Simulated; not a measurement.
# The vacancy V_N (site 1) in Si3N4 (P6_3/m) at charge +2, part 2 of 3

How does the lattice of Si3N4 (P6_3/m) respond to V_N (site 1) at charge +2, and which states lie at the filling edge? The model is a cell of 126 host atoms with 1 N taken out.

Plane-wave PAW DFT, PBEsol; relaxation and single points of a defect supercell at fixed charge in a uniform background.

So far: The starting structure; Geometry, PBEsol.

## (3) Single point

Level of this step: plane-wave PAW DFT, PBEsol; single point of a charged defect supercell on the structure relaxed with PBEsol; PAW set soft_1.

Defect states can disperse in a cell of this size, so the energy is taken again at a 2×2×2 shifted mesh, on the relaxed structure. This run also reports how far each state near the gap is spread, and the spin density at the nuclei.

The sampling is now a 2×2×2 shifted mesh.

The input, qp2_M1.point/input.yaml:

```yaml
crystal:
  checkpoint: "../qp2_M1.relax_smeared.run"
  host: checkpoint
total_charge: 2
basis:
  ecutwfc: 420
  xc_grid: 2
hamiltonian:
  xc: pbesol
  pseudopotentials: { kind: paw, paw: { folder: soft_1 }, xc_functional: pbe }
kpoints:
  mp_grid: { grid: [2, 2, 2], shift: [0.5, 0.5, 0.5] }
magnetization:
  spin_polarized: true
  initial_magnetization: 1
  spin_locking: { lock_magnetization: hard }
scf:
  occupations: { method: fermi_dirac, width: 0.01 }
  max_iter: 80
output:
  forces: true
  eigenvalues: true
  charged_corrections:
    epsilon: [4.29, 4.29, 4.37]
    static_epsilon: [8.29, 8.29, 8.25]
    defect_position: [0.576408, 0.453208, 0.583333]
  eigenstates: { localisation: true }
  populations: true
  efg: {}
checkpoint:
  read: "../qp2_M1.relax_smeared.run"
  write: "../qp2_M1.point.run"
  compress: false
  write_wavefunctions: false
  write_every: 100000
```

Started as:

```bash
dft run input.yaml --threads 8 --pin off --max-ram 22609MiB --backend cpu --events-out ev --progress --plain --runs-dir out
```

Numbers of over 12 decimals in the logs are rounded to 6 here.

The program printed:

```text
[...]
crystal.checkpoint: the structure is that of <dir>, a `relax` run, at its step 7: its result, under pbesol at a charge of 2 e; 125 atoms read, 0 with a starting moment; crystal.structure_sha256 for this input is
[...]
Crystal: 125 atoms, lattice volume = 1318.628 Å³
Basis set: ecut = 420 eV, 25805 PW (Γ), exchange–correlation on 180×180×120 points (8 copies of the dense FFT grid, shifted against one another)
Bands: 410, of which v1, the nominal top of the filled ones, is band 285 counted from 1 (284 counted from 0)
Symmetry: 1 space group operations
[...]
k-points: 4 of 8 (time reversal used)
[...]
Stability of the state it starts from, as read at its close in the collinear treatment: not read negative (Ritz values of 1 − χ₀K, real part plus size of imaginary part, from 1.1 to 1.2, by its mixing steps under no symmetry); [...]
Starting moments: Σ|m| = 1 μB on 125 of 125 sites; this step starts from the density that it was given
[...]
iter 1 solved again at ethr=5.68e-6 eV; its pass at ethr=3.10e-3 eV (dr2=3.23e-2 eV) is discarded
[...]
SCF iter  10: F=-60598.257933 eV  HF=-60598.257933 eV  |F-HF|=3.03e-9  |Δ(HF+E_count)|=  2.04e-10  Δρ=1.74e-7 (↑1.45e-7 ↓1.74e-7)  dr2=2.08e-9  dr2_m=6.77e-11  M=1.000 μB ∫|m|=1.086 μB  ethr=6.86e-12  ⟨swp⟩=3.2  Hψ=7308  notcnv=0
SCF 1 converged in 10 iterations: F = -60598.257933 eV  dr2 = 2.08e-9
[...]
SCF converged after 10 iterations
[...]
Magnetization: 1.0000 μB (285.0000 up, 284.0000 down)
Absolute magnetization: 1.0870 μB (∫|ρ↑−ρ↓|, with the PAW one-centre terms)
[...]
Per-site moments (μB) at R_I (Å): [(-0.000172471, 0.716958), (-0.000149399, 0.715407), (-0.000249936, 0.715980), [... 122 left out ...]
Free energy (F): -60598.257933 eV
[...]
Internal energy: -60598.253688 eV  (E = F + TS)
E sigma→0 (E₀):  -60598.255811 eV
Entropy (-TS):   -0.004245 eV (-0.034 meV/atom)
Fermi energy:    7.877498 (↑ 9.115268, ↓ 7.862960) eV
[...]
--- Forces (eV/Å), atoms counted from 1 ---
  atom   1  Si     0.05235674    -0.05742399    -0.00898659
  atom   2  Si     0.00326995    -0.06181943     0.00032974
  [... 53 atoms left out ...]
  atom  56  Si    -0.01916173    -0.04286052     0.00768265
  [... 2 atoms left out ...]
  atom  59  Si    -0.00862233     0.04268480     0.00976598
  [... 2 atoms left out ...]
  atom  62  N      0.00165142     0.01863599     0.00239322
  [... 3 atoms left out ...]
  atom  66  N     -0.00139481    -0.00739940     0.00100588
  [... 7 atoms left out ...]
  atom  74  N     -0.00953545     0.01884154    -0.00426331
  [... 6 atoms left out ...]
  atom  81  N     -0.00895224    -0.01769803    -0.00217912
  [... 18 atoms left out ...]
  atom 100  Si     0.00594689     0.02757968    -0.00321610
  [... 6 atoms left out ...]
  atom 107  N      0.00715587    -0.01927044     0.01039422
  [... 7 atoms left out ...]
  atom 115  N     -0.01054637     0.01703155    -0.00113676
  [... 6 atoms left out ...]
  atom 122  N     -0.01106466    -0.01992724     0.00477186
  [... 3 atoms left out ...]
  max |Σ_I F_I| component: 1.71e-6 eV/Å
--- PAW observables at the nuclei: V_zz in 10²¹ V/m², potentials from the cell's mean, atoms counted from 1 ---
  [... 110 lines on atoms farther from the defect left out ...]
  atom  56  Si V_zz =    +7.298334   η = 0.0164   by run symmetry: allowed
            electrostatic potential = -1358.891263 V   contact ρ = 12822.540452 e/Å³   contact ρ_s (e/Å³): all electrons -0.004593, valence -0.004404
  [... 4 lines on atoms farther from the defect left out ...]
  atom  59  Si V_zz =    +3.807074   η = 0.4035   by run symmetry: allowed
[...]
atom  62  N  V_zz =    -5.273139   η = 0.3403   by run symmetry: allowed
[...]
atom  66  N  V_zz =    -4.409599   η = 0.2658   by run symmetry: allowed
[...]
atom  74  N  V_zz =    -4.428660   η = 0.2724   by run symmetry: allowed
[...]
atom  81  N  V_zz =    -4.783756   η = 0.2640   by run symmetry: allowed
[...]
atom 100  Si V_zz =    +3.800091   η = 0.4061   by run symmetry: allowed
[...]
atom 107  N  V_zz =    -4.406928   η = 0.2665   by run symmetry: allowed
[...]
atom 115  N  V_zz =    -4.431754   η = 0.2700   by run symmetry: allowed
[...]
atom 122  N  V_zz =    -4.787314   η = 0.2651   by run symmetry: allowed
[...]
F Makov-Payne    = n/a  (the rows are of the electrons' constant alone; dft place-levels tells what screens the charge)
[...]
--- Band table (eV; the first three rows and the last of 8) ---
[...]
[... further k-points left out ...]
--- Löwdin populations: 125 sites ---
  site symbol       q [e]    m [muB]
     0     Si      2.6354    -0.0015
     1     Si      2.6328    -0.0012
  [... 53 atoms left out ...]
    55     Si      2.8221     0.0001
  [... 2 atoms left out ...]
    58     Si      2.9124     0.0006
  [... 2 atoms left out ...]
    61      N      5.8823     0.0091
  [... 3 atoms left out ...]
    65      N      5.8741     0.0069
  [... 7 atoms left out ...]
    73      N      5.8648     0.0053
  [... 6 atoms left out ...]
    80      N      5.8692     0.0077
  [... 18 atoms left out ...]
    99     Si      2.9124     0.0006
  [... 6 atoms left out ...]
   106      N      5.8744     0.0068
  [... 7 atoms left out ...]
   114      N      5.8648     0.0054
  [... 6 atoms left out ...]
   121      N      5.8691     0.0077
  [... 3 atoms left out ...]
  spilling = 0.014023 (of n_electrons = 569.000000)
```

Run time: 5.2 min. Hardware: 8 threads of Arm Neoverse V2, shared host; peak memory 16 GiB.

Reading the cycles: dr2 is the Hartree energy of the density residual (eV), the measure of convergence; HF is the Harris–Foulkes estimate of the energy, which meets the free energy F at convergence.

Under PBEsol at a 2×2×2 shifted mesh the largest force component on this structure is 0.13 eV/Å, so it isn't at rest in these settings.

From eigenstates.tsv, first k-point; energies on the run's zero. The participation number counts the atoms that a state is spread over, of 125; bands count from 0.

| spin | band | energy (eV) | occupation | participation | largest share on | share |
| --- | --- | --- | --- | --- | --- | --- |
| down | 279 | 7.560 | 1.00 | 21.4 | N19 | 0.09 |
| down | 280 | 7.589 | 1.00 | 58.5 | N64 | 0.04 |
| down | 281 | 7.646 | 1.00 | 36.7 | N103 | 0.05 |
| down | 282 | 7.756 | 1.00 | 31.0 | N105 | 0.07 |
| down | 283 | 7.768 | 1.00 | 59.3 | N104 | 0.05 |
| down | 284 | 7.846 | 0.84 | 40.4 | N64 | 0.06 |
| down | 285 | 10.354 | 0.00 | 6.9 | Si100 | 0.26 |
| down | 286 | 10.508 | 0.00 | 7.2 | Si56 | 0.31 |
| down | 287 | 12.279 | 0.00 | 24.0 | Si56 | 0.12 |
| down | 288 | 12.659 | 0.00 | 106.7 | Si46 | 0.02 |
| down | 289 | 12.702 | 0.00 | 109.4 | Si52 | 0.02 |
| up | 279 | 7.502 | 1.00 | 22.2 | N19 | 0.08 |
| up | 280 | 7.549 | 1.00 | 62.6 | N64 | 0.03 |
| up | 281 | 7.604 | 1.00 | 37.0 | N103 | 0.07 |
| up | 282 | 7.700 | 1.00 | 28.1 | N105 | 0.06 |
| up | 283 | 7.730 | 1.00 | 71.1 | N104 | 0.03 |
| up | 284 | 7.795 | 1.00 | 47.0 | N64 | 0.05 |
| up | 285 | 10.348 | 0.00 | 6.8 | Si100 | 0.26 |
| up | 286 | 10.502 | 0.00 | 7.2 | Si56 | 0.31 |
| up | 287 | 12.275 | 0.00 | 24.0 | Si56 | 0.12 |
| up | 288 | 12.656 | 0.00 | 106.6 | Si46 | 0.02 |
| up | 289 | 12.699 | 0.00 | 109.4 | Si52 | 0.02 |

Löwdin populations of the atoms near the centre, and their excess over far atoms of the same element, which can also hold differences between inequivalent host sites (the log counts sites from 0):

| atom | distance from the centre (Å) | electrons | excess |
| --- | --- | --- | --- |
| Si100 | 1.73 | 2.912 | 0.278 |
| Si59 | 1.73 | 2.912 | 0.278 |
| Si56 | 1.81 | 2.822 | 0.188 |
| N62 | 2.75 | 5.882 | -0.007 |
| N122 | 2.78 | 5.869 | -0.020 |
| N81 | 2.78 | 5.869 | -0.020 |
| N115 | 2.78 | 5.865 | -0.024 |
| N74 | 2.78 | 5.865 | -0.024 |

The atoms' spheres hold 0.72 of the 1 μB, none over 0.03 μB.

Contact couplings A = (2/3) μ0 ge μB gN μN ρs / (2S h), for each element's most abundant magnetic isotope:

| atom | isotope | distance from the centre (Å) | contact spin density (e/Å³) | A (MHz) |
| --- | --- | --- | --- | --- |
| Si3 | 29Si | 5.81 | -0.0227 | 3.0 |
| Si86 | 29Si | 5.81 | -0.0225 | 3.0 |
| Si6 | 29Si | 6.49 | -0.0218 | 2.9 |
| Si18 | 29Si | 8.11 | -0.0217 | 2.9 |
| Si60 | 29Si | 6.98 | -0.0213 | 2.8 |
| Si45 | 29Si | 5.03 | -0.0213 | 2.8 |
| Si48 | 29Si | 5.03 | -0.0213 | 2.8 |
| Si101 | 29Si | 6.98 | -0.0213 | 2.8 |
| Si89 | 29Si | 5.02 | -0.0212 | 2.8 |
| Si11 | 29Si | 6.66 | -0.0206 | 2.7 |

[end of part 2 of 3]

[Logs are printed without paths, hosts, clocks, repeated set-up lines and the standing remarks that a program may print on its own settings, such as how far it seeks lower states.]

[Hosts, paths, dates, database ids (printed as entryN), source tags and the programs' standing remarks are cut or masked in the printed files.]

[A defect's name tells the site on which it was built; relaxed atoms can leave that site.]

[For some hosts the program warned that the k-mesh of the response run may be too coarse for force constants and the static dielectric constant; such warnings are not shown here.]
